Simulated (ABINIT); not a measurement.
**Beyond one shot: KI (Cmcm)**

Wanted: G0W0 and self-consistent gaps of KI (Cmcm), with the cost of the cycles.

Program: ABINIT 10.8.3. Level of theory: LDA and many-body steps on it, plane waves. Results are calculated unless marked as measured.

## 1. The structure

It takes space group Cmcm (No. 63, orthorhombic). Conventional cell: a = 5.025 Å, b = 8.510 Å, c = 8.677 Å, α = 90.00°, β = 90.00°, γ = 90.00°. K has 6 I at 3.59 to 3.62 Å nearest. Nearest to I lie 6 K at 3.59 to 3.62 Å. Farther neighbours and most contacts between anions are not listed.

The cell and positions are those that the Materials Project relaxed with its own functionals (PBE, PBE+U or r2SCAN), kept fixed. This is not the form that KI usually takes at ambient conditions. Spin-orbit coupling is left out unless a step names it.

## 2. Empty states on the mesh, 3×3×1 mesh, 150 bands

This step: ABINIT 10.8.3; DFT, LDA, plane waves, norm-conserving pseudopotentials.

The sums over transitions need many empty states on a uniform mesh; this step solves for them.

File run.abi:

```
acell 3*1.0 Angstrom
rprim 
  2.512660000000 -4.255227000000 0.000000000000
  2.512660000000 4.255227000000 0.000000000000
  0.000000000000 0.000000000000 8.676589000000
ntypat 2
znucl 19 53
natom 4
typat 1 1 2 2
xred 
  0.500000000000 0.500000000000 0.500000000000
  0.500000000000 0.500000000000 0.000000000000
  0.840230000000 0.159770000000 0.250000000000
  0.159770000000 0.840230000000 0.750000000000
pp_dirpath "pseudos"
pseudos "K.upf, I.upf"
ecut 32
ngkpt 3 3 1
nshiftk 1
shiftk 0 0 0
kptopt 1
chksymbreak 0
iscf -2
irdden 1
istwfk *1
nband 150
nbdbuf 12
tolwfr 1e-09
nstep 60
prtvol 0
indata_prefix "in"
outdata_prefix "out"
tmpdata_prefix "tmp"
```

The run is started by

```
$ OMP_NUM_THREADS=1 mpirun -n 8 abinit run.abi > log
```

Numbers of over 12 decimals in the logs are rounded to 6 here.

The program printed:

```text
.Version 10.8.3 of ABINIT. v10.8.2 released Aug 2026.

 Symmetries : space group Cm c m (# 63); Bravais oC (1-face-center ortho.)
[... echo of the input left out ...]
== DATASET  1 ==================================================================
-   mpi_nproc: 8, omp_nthreads: 1 (-1 if OMP is not activated)
-    --> not optimal distribution: autoparal keyword recommended in input file <--

--- !DatasetInfo
iteration_state: {dtset: 1, }
dimensions: {natom: 4, nkpt: 4, mband: 150, nsppol: 1, nspinor: 1, nspden: 1, mpw: 10852, }
cutoff_energies: {ecut:  32.0, pawecutdg:  -1.0, }
[...]
1.36322    1.37123    1.38207    1.38621    1.38750    1.39903    1.40238    1.40665
   1.41844    1.46557    1.46965    1.48083    1.51034    1.52533    1.52798    1.54982
   1.55705    1.56345    1.56391    1.57267    1.57484    1.58676
 prteigrs : prtvol=0 or 1, do not print more k-points.

== END DATASET(S) ==============================================================
================================================================================

 -outvars: echo values of variables after computation  --------
            nband         150
             nkpt           4
          spgroup          63
 [... the other variables as echoed above ...]

 Calculation completed.
```

Run time: 1.7 min. Hardware: 8 MPI ranks of Arm Neoverse N1, shared host; peak memory 0.77 GiB.

Numbers from this step:

| Item | Value |
| --- | --- |
| gap | 3.387 eV |
| k of the valence top | 0, 0, 0 |
| k of the conduction bottom | 0, 0, 0 |
| least direct gap | 3.387 eV |
| k points computed | 4 |
| lowest point of the top converged band, above the valence top | 40.12 eV |

On this mesh the gap is 3.387 eV.

The density comes from a self-consistent run that is not shown.

## 3. Screening, 3×3×1 mesh, 138 bands, screening to 106.1 eV

The RPA dielectric matrix is built and inverted for each q.

This step: RPA screening on LDA, plane waves, norm-conserving pseudopotentials.

Changes to run.abi since step 2:

```diff
@@ -22,10 +22,11 @@
 chksymbreak 0
-iscf -2
-irdden 1
 istwfk *1
-nband 150
-nbdbuf 12
-tolwfr 1e-09
-nstep 60
-prtvol 0
+occopt 1
+irdwfk 1
+optdriver 3
+nband 138
+ecuteps 3.9
+inclvkb 2
+awtr 1
+symchi 1
 indata_prefix "in"
```

The program printed:

```text
.Version 10.8.3 of ABINIT. v10.8.2 released Aug 2026.

 Symmetries : space group Cm c m (# 63); Bravais oC (1-face-center ortho.)
[... echo of the input left out ...]
== DATASET  1 ==================================================================
-   mpi_nproc: 8, omp_nthreads: 1 (-1 if OMP is not activated)

--- !DatasetInfo
iteration_state: {dtset: 1, }
dimensions: {natom: 4, nkpt: 4, mband: 138, nsppol: 1, nspinor: 1, nspden: 1, mpw: 10852, }
cutoff_energies: {ecut:  32.0, pawecutdg:  -1.0, }
electrons: {nelect:   3.20000000E+01, charge:   0.00000000E+00, occopt:   1.00000000E+00, tsmear:   1.00000000E-02, }

 SCREENING: Calculation of the susceptibility and dielectric matrices

 Based on a program developped by R.W. Godby, V. Olevano, G. Onida, and L. Reining.
 Incorporated in ABINIT by V. Olevano, G.-M. Rignanese, and M. Torrent.
.Using double precision arithmetic ; gwpc =  8

[... cell and pseudopotentials left out ...]
--------------------------------------------------------------------------------

 ==== K-mesh for the wavefunctions ====
 Number of points in the irreducible wedge :     4
[... list of points left out ...]
 Together with  8 symmetry operations and time-reversal symmetry
 yields     9 points in the full Brillouin Zone.

 ==== Q-mesh for the screening function ====
 Number of points in the irreducible wedge :     4
[... list of points left out ...]
 Together with  8 symmetry operations and time-reversal symmetry
 yields     9 points in the full Brillouin Zone.

 setmesh: FFT mesh size selected  =    30x   30x   60
          total number of points  =        54000

 vcoul_init : cutoff-mode = AUXILIARY_FUNCTION
 q-points for optical limit:   1
     1)      0.000010    0.000020    0.000030

- screening: taking advantage of time-reversal symmetry
- Maximum band index for partially occupied states nbvw = 16
- Remaining bands to be divided among processors   nbcw = 122
- Number of bands treated by each node ~15

 Number of electrons calculated from density =   32.0000; Expected =   32.0000
 average of density, n =  0.025557
 r_s =    2.1060
 omega_plasma =   15.4211 [eV]

 calculating chi0 at frequencies [eV] :
  1    0.000000E+00    0.000000E+00
  2    0.000000E+00    1.542107E+01

--------------------------------------------------------------------------------
  q-point number  1        q = ( 0.000000, 0.000000, 0.000000) [r.l.u.]
--------------------------------------------------------------------------------
[... chi0 elements left out ...]
 For q-point:  0.000010 0.000020 0.000030
  dielectric constant =   2.9172
  dielectric constant without local fields =   3.5519

  Average fulfillment of the sum rule on Im[epsilon] for q-point    1 :     74.30  [%]
[... wings left out ...]
  q-point number  2        q = ( 0.333333, 0.000000, 0.000000) [r.l.u.]
--------------------------------------------------------------------------------
[... chi0 elements left out ...]
  Average fulfillment of the sum rule on Im[epsilon] for q-point    2 :     78.36  [%]

 [... 2 further q-points ...]
```

Run time: 30 s. Hardware: 8 MPI ranks; peak memory 1.9 GiB.

This step gave:

- ε∞ with local fields, on this mesh, along the program's q direction: 2.917
- the same without local fields: 3.552
- plasma frequency: 15.42 eV
- plane waves in the screening matrix: 461

Local fields lower ε∞ by 18 %. On a Γ-centred mesh this coarse the value itself is usually too large, while a short band sum pulls it down.

## 4. G0W0

The self-energy is evaluated for the states that the input lists, and the levels follow from it, in one-shot runs by the linearised quasiparticle equation.

This step: G0W0 on LDA, plane waves, norm-conserving pseudopotentials.

Changes to run.abi since step 3:

```diff
@@ -25,8 +25,15 @@
 irdwfk 1
-optdriver 3
+optdriver 4
 nband 138
+gwcalctyp 0
+ecutsigx 32
+symsigma 1
+nkptgw 1
+kptgw 
+  0.0000000000 0.0000000000 0.0000000000
+bdgw 
+  15 18
 ecuteps 3.9
-inclvkb 2
-awtr 1
-symchi 1
+irdscr 1
+ppmodel 1
 indata_prefix "in"
```

The program printed:

```text
.Version 10.8.3 of ABINIT. v10.8.2 released Aug 2026.

 Symmetries : space group Cm c m (# 63); Bravais oC (1-face-center ortho.)
[... echo of the input left out ...]
== DATASET  1 ==================================================================
-   mpi_nproc: 8, omp_nthreads: 1 (-1 if OMP is not activated)

--- !DatasetInfo
iteration_state: {dtset: 1, }
dimensions: {natom: 4, nkpt: 4, mband: 138, nsppol: 1, nspinor: 1, nspden: 1, mpw: 10852, }
cutoff_energies: {ecut:  32.0, pawecutdg:  -1.0, }
electrons: {nelect:   3.20000000E+01, charge:   0.00000000E+00, occopt:   1.00000000E+00, tsmear:   1.00000000E-02, }

 SIGMA: Calculation of the GW corrections

 Based on a program developped by R.W. Godby, V. Olevano, G. Onida, and L. Reining.
 Incorporated in ABINIT by V. Olevano, G.-M. Rignanese, and M. Torrent.
.Using double precision arithmetic ; gwpc =  8

[... cell and pseudopotentials left out ...]
--------------------------------------------------------------------------------

 ==== K-mesh for the wavefunctions ====
 Number of points in the irreducible wedge :     4
[... list of points left out ...]
 Together with  8 symmetry operations and time-reversal symmetry
 yields     9 points in the full Brillouin Zone.

 ==== Q-mesh for screening function ====
 Number of points in the irreducible wedge :     4
[... list of points left out ...]
 Together with  8 symmetry operations and time-reversal symmetry
 yields     9 points in the full Brillouin Zone.

 vcoul_init : cutoff-mode = AUXILIARY_FUNCTION
 q-points for optical limit:   1
     1)      0.000010    0.000020    0.000030
 setmesh: FFT mesh size selected  =    45x   45x   90
          total number of points  =       182250

 Number of electrons calculated from density =   32.0000; Expected =   32.0000
 average of density, n =  0.025557
 r_s =    2.1060
 omega_plasma =   15.4211 [eV]

 === KS Band Gaps ===
  >>>> For spin  1
   Minimum direct gap =   3.3866 [eV], located at k-point      :   0.0000  0.0000  0.0000
   Fundamental gap    =   3.3866 [eV], Top of valence bands at :   0.0000  0.0000  0.0000
                                       Bottom of conduction at :   0.0000  0.0000  0.0000
 SIGMA fundamental parameters:
 PLASMON POLE MODEL  1
 number of plane-waves for SigmaX                10785
 number of plane-waves for SigmaC and W            461
 number of plane-waves for wavefunctions         10785
 number of bands                                   138
 number of independent spin polarizations            1
 number of spinorial components                      1
 number of k-points in IBZ                           4
 number of q-points in IBZ                           4
 number of symmetry operations                       8
 number of k-points in BZ                            9
 number of q-points in BZ                            9
 number of frequencies for dSigma/dE                 9
 frequency step for dSigma/dE [eV]                0.25
 number of omega for Sigma on real axis              0
 max omega for Sigma on real axis  [eV]           0.00
 zcut for avoiding poles [eV]                     0.10

 EPSILON^-1 parameters (SCR file):
 dimension of the eps^-1 matrix on file            461
 dimension of the eps^-1 matrix used               461
 number of plane-waves for wavefunctions         10785
 number of bands                                   138
 number of q-points in IBZ                           4
 number of frequencies                               2
 number of real frequencies                          1
 number of imag frequencies                          1

 matrix elements of self-energy operator (all in [eV])

 Perturbative Calculation

--- !SelfEnergy_ee
iteration_state: {dtset: 1, }
kpoint     : [   0.000,    0.000,    0.000, ]
spin       : 1
KS_gap     :    3.387
QP_gap     :    5.557
Delta_QP_KS:    2.170
data: !SigmaeeData |
     Band     E0 <VxcDFT>   SigX SigC(E0)      Z dSigC/dE  Sig(E)    E-E0       E
       15  -0.300 -11.028 -14.079   1.640   0.805  -0.242 -12.164  -1.136  -1.436
       16  -0.235 -11.039 -14.083   1.641   0.805  -0.242 -12.169  -1.130  -1.365
       17   3.152  -6.784  -2.828  -2.724   0.844  -0.184  -5.743   1.040   4.192
       18   4.942  -6.642  -2.781  -2.720   0.841  -0.189  -5.683   0.959   5.901

== END DATASET(S) ==============================================================
================================================================================

 -outvars: echo values of variables after computation  --------
           etotal      0.0000000000E+00
            nband         138
             nkpt           4
          spgroup          63
 [... the other variables as echoed above ...]

 Calculation completed.
```

Wall time 10 s (8 MPI ranks); peak memory 1.7 GiB.

Numbers from this step:

```
G0W0 gap on the points computed              : 5.557 eV
starting gap on the mesh                     : 3.387 eV
k of the valence top                         : 0, 0, 0
k of the conduction bottom                   : 0, 0, 0
Z at the valence top                         : 0.805
Z at the conduction bottom                   : 0.844
least direct G0W0 gap on the computed points : 5.557 eV
```

The gap on the mesh goes from 3.39 eV to 5.56 eV, a correction of +2.17 eV.

## 5. evGW0, cycle 1

This step: evGW0 on LDA, plane waves, norm-conserving pseudopotentials.

Changes to run.abi since step 4:

```diff
@@ -27,10 +27,16 @@
 nband 138
-gwcalctyp 0
+gwcalctyp 10
 ecutsigx 32
 symsigma 1
-nkptgw 1
+nkptgw 4
 kptgw 
   0.0000000000 0.0000000000 0.0000000000
+  0.3333333333 0.0000000000 0.0000000000
+  0.3333333333 0.3333333333 0.0000000000
+  -0.3333333333 0.3333333333 0.0000000000
 bdgw 
-  15 18
+  11 20
+  11 20
+  11 20
+  11 20
 ecuteps 3.9
```

The program printed:

```text
.Version 10.8.3 of ABINIT. v10.8.2 released Aug 2026.

 Symmetries : space group Cm c m (# 63); Bravais oC (1-face-center ortho.)
[... echo of the input left out ...]
== DATASET  1 ==================================================================
-   mpi_nproc: 8, omp_nthreads: 1 (-1 if OMP is not activated)

--- !DatasetInfo
iteration_state: {dtset: 1, }
dimensions: {natom: 4, nkpt: 4, mband: 138, nsppol: 1, nspinor: 1, nspden: 1, mpw: 10852, }
cutoff_energies: {ecut:  32.0, pawecutdg:  -1.0, }
electrons: {nelect:   3.20000000E+01, charge:   0.00000000E+00, occopt:   1.00000000E+00, tsmear:   1.00000000E-02, }

 SIGMA: Calculation of the GW corrections

 Based on a program developped by R.W. Godby, V. Olevano, G. Onida, and L. Reining.
 Incorporated in ABINIT by V. Olevano, G.-M. Rignanese, and M. Torrent.
.Using double precision arithmetic ; gwpc =  8

[... cell and pseudopotentials left out ...]
--------------------------------------------------------------------------------

 ==== K-mesh for the wavefunctions ====
 Number of points in the irreducible wedge :     4
[... list of points left out ...]
 Together with  8 symmetry operations and time-reversal symmetry
 yields     9 points in the full Brillouin Zone.

 ==== Q-mesh for screening function ====
 Number of points in the irreducible wedge :     4
[... list of points left out ...]
 Together with  8 symmetry operations and time-reversal symmetry
 yields     9 points in the full Brillouin Zone.

 vcoul_init : cutoff-mode = AUXILIARY_FUNCTION
 q-points for optical limit:   1
     1)      0.000010    0.000020    0.000030
 setmesh: FFT mesh size selected  =    45x   45x   90
          total number of points  =       182250

 Number of electrons calculated from density =   32.0000; Expected =   32.0000
[...]
--- !SelfEnergy_ee
iteration_state: {dtset: 1, }
kpoint     : [   0.333,    0.333,    0.000, ]
spin       : 1
KS_gap     :    6.451
QP_gap     :    8.897
Delta_QP_KS:    2.446
data: !SigmaeeData |
     Band     E_DFT   <VxcDFT>   E(N-1)  <Hhartree>   SigX  SigC[E(N-1)]    Z     dSigC/dE  Sig[E(N)]  DeltaE  E(N)_pert E(N)_diago
[...]
--- !SelfEnergy_ee
iteration_state: {dtset: 1, }
kpoint     : [  -0.333,    0.333,    0.000, ]
spin       : 1
KS_gap     :    5.200
QP_gap     :    7.506
Delta_QP_KS:    2.306
data: !SigmaeeData |
     Band     E_DFT   <VxcDFT>   E(N-1)  <Hhartree>   SigX  SigC[E(N-1)]    Z     dSigC/dE  Sig[E(N)]  DeltaE  E(N)_pert E(N)_diago
[...]
19     5.731    -7.765     5.731    13.496    -3.382    -2.834     0.837    -0.195    -6.468     1.297     7.028     7.281
       20     6.374    -8.154     6.374    14.527    -3.614    -2.904     0.828    -0.208    -6.800     1.354     7.727     8.009

 New Fermi energy :        5.044846E-02 Ha ,    1.372772E+00 eV

 === QP Band Gaps ===
  >>>> For spin  1
   Minimum direct gap =   6.0222 [eV], located at k-point      :   0.0000  0.0000  0.0000
   Fundamental gap    =   6.0222 [eV], Top of valence bands at :   0.0000  0.0000  0.0000
                                       Bottom of conduction at :   0.0000  0.0000  0.0000

 writing QP data on file : out_QPS

 Convergence of QP corrections
 >>>>> For spin  1 <<<<<
.  kptgw no:  1; Maximum DeltaE = (   0.000   0.000) for band index: 10
.  kptgw no:  2; Maximum DeltaE = (   1.594  -0.000) for band index: 10
.  kptgw no:  3; Maximum DeltaE = (   1.371  -0.000) for band index: 10
.  kptgw no:  4; Maximum DeltaE = (   1.522   0.000) for band index: 10

== END DATASET(S) ==============================================================
================================================================================

 -outvars: echo values of variables after computation  --------
           etotal      0.0000000000E+00
            nband         138
             nkpt           4
          spgroup          63
 [... the other variables as echoed above ...]

 Calculation completed.
```

The job ended after 91 s (8 MPI ranks; peak memory 2.5 GiB; 12 min of CPU time).

Numbers from this step:

- quasiparticle gap on the mesh: 6.022 eV
- gap of the density functional on the mesh: 3.387 eV
- k of the valence top: 0, 0, 0
- k of the conduction bottom: 0, 0, 0
- Z at the valence top: 0.805
- Z at the conduction bottom: 0.844
- least direct quasiparticle gap on the computed points: 6.022 eV

Against G0W0 in ABINIT (3×3×1 mesh, 138 bands, screening to 106.1 eV, Godby-Needs plasmon pole), the gap moves by +0.465 eV. This first cycle still uses the starting levels; it takes the full correction, at all points of the mesh, and its linearised value is 5.557 eV.

## 6. evGW0, cycle 2

The corrected levels of the last cycle go back in.

Changes to run.abi since step 5:

```diff
@@ -44,2 +44,3 @@
 ppmodel 1
+irdqps 1
 indata_prefix "in"
```

The program printed:

```text
.Version 10.8.3 of ABINIT. v10.8.2 released Aug 2026.

 Symmetries : space group Cm c m (# 63); Bravais oC (1-face-center ortho.)
[... echo of the input left out ...]
== DATASET  1 ==================================================================
-   mpi_nproc: 8, omp_nthreads: 1 (-1 if OMP is not activated)

--- !DatasetInfo
iteration_state: {dtset: 1, }
dimensions: {natom: 4, nkpt: 4, mband: 138, nsppol: 1, nspinor: 1, nspden: 1, mpw: 10852, }
cutoff_energies: {ecut:  32.0, pawecutdg:  -1.0, }
[...]
.  kptgw no:  2; Maximum DeltaE = (  -0.194   0.000) for band index: 10
.  kptgw no:  3; Maximum DeltaE = (  -0.145   0.000) for band index: 10
.  kptgw no:  4; Maximum DeltaE = (  -0.138  -0.000) for band index:  9

== END DATASET(S) ==============================================================
================================================================================

 -outvars: echo values of variables after computation  --------
           etotal      0.0000000000E+00
            nband         138
             nkpt           4
          spgroup          63
 [... the other variables as echoed above ...]

 Calculation completed.
```

It took 91 s on 8 MPI ranks; peak memory 2.5 GiB.

This step gave:

```
quasiparticle gap on the mesh                         : 5.849 eV
gap of the density functional on the mesh             : 3.387 eV
k of the valence top                                  : 0, 0, 0
k of the conduction bottom                            : 0, 0, 0
least direct quasiparticle gap on the computed points : 5.849 eV
```

Against the cycle before, the gap moves by −0.173 eV.

## 7. evGW0, cycle 3

run.abi is that of step 6.

The program printed:

```text
.Version 10.8.3 of ABINIT. v10.8.2 released Aug 2026.

 Symmetries : space group Cm c m (# 63); Bravais oC (1-face-center ortho.)
[... echo of the input left out ...]
== DATASET  1 ==================================================================
-   mpi_nproc: 8, omp_nthreads: 1 (-1 if OMP is not activated)

--- !DatasetInfo
iteration_state: {dtset: 1, }
dimensions: {natom: 4, nkpt: 4, mband: 138, nsppol: 1, nspinor: 1, nspden: 1, mpw: 10852, }
cutoff_energies: {ecut:  32.0, pawecutdg:  -1.0, }
[...]
.  kptgw no:  2; Maximum DeltaE = (   0.017  -0.000) for band index:  9
.  kptgw no:  3; Maximum DeltaE = (   0.009   0.000) for band index:  8
.  kptgw no:  4; Maximum DeltaE = (  -0.015   0.000) for band index:  9

== END DATASET(S) ==============================================================
================================================================================

 -outvars: echo values of variables after computation  --------
           etotal      0.0000000000E+00
            nband         138
             nkpt           4
          spgroup          63
 [... the other variables as echoed above ...]

 Calculation completed.
```

Wall time 91 s (8 MPI ranks); peak memory 2.5 GiB.

This step gave:

```yaml
quasiparticle_gap_on_the_mesh: 5.858 eV
gap_of_the_density_functional_on_the_mesh: 3.387 eV
k_of_the_valence_top: 0, 0, 0
k_of_the_conduction_bottom: 0, 0, 0
least_direct_quasiparticle_gap_on_the_computed_points: 5.858 eV
```

Against the cycle before, the gap moves by +0.009 eV.

(Continued in part 2 of 3.)

[Paths, hosts, dates, memory and timing lines, banners, echoed tables and standing remarks are left out of the program output.]

[Logs are printed without paths, hosts, clocks, repeated set-up lines and the standing remarks that a program may print on its own settings, such as how far it seeks lower states.]

[Runs of the session that timed out or met a known fault of the program may be left out.]

[Hosts, paths, dates, database ids (printed as entryN), source tags and the programs' standing remarks are cut or masked in the printed files.]

[G0W0 gaps are taken among the corrected bands and points alone; a level outside them can change the order at an edge.]

[Where the unnamed code stands beside ABINIT at settings called matched, ABINIT's density can come from a denser mesh and the files from another edition; pairs whose starting gaps differed by over 0.03 eV were left out, so agreement reads better than it is.]
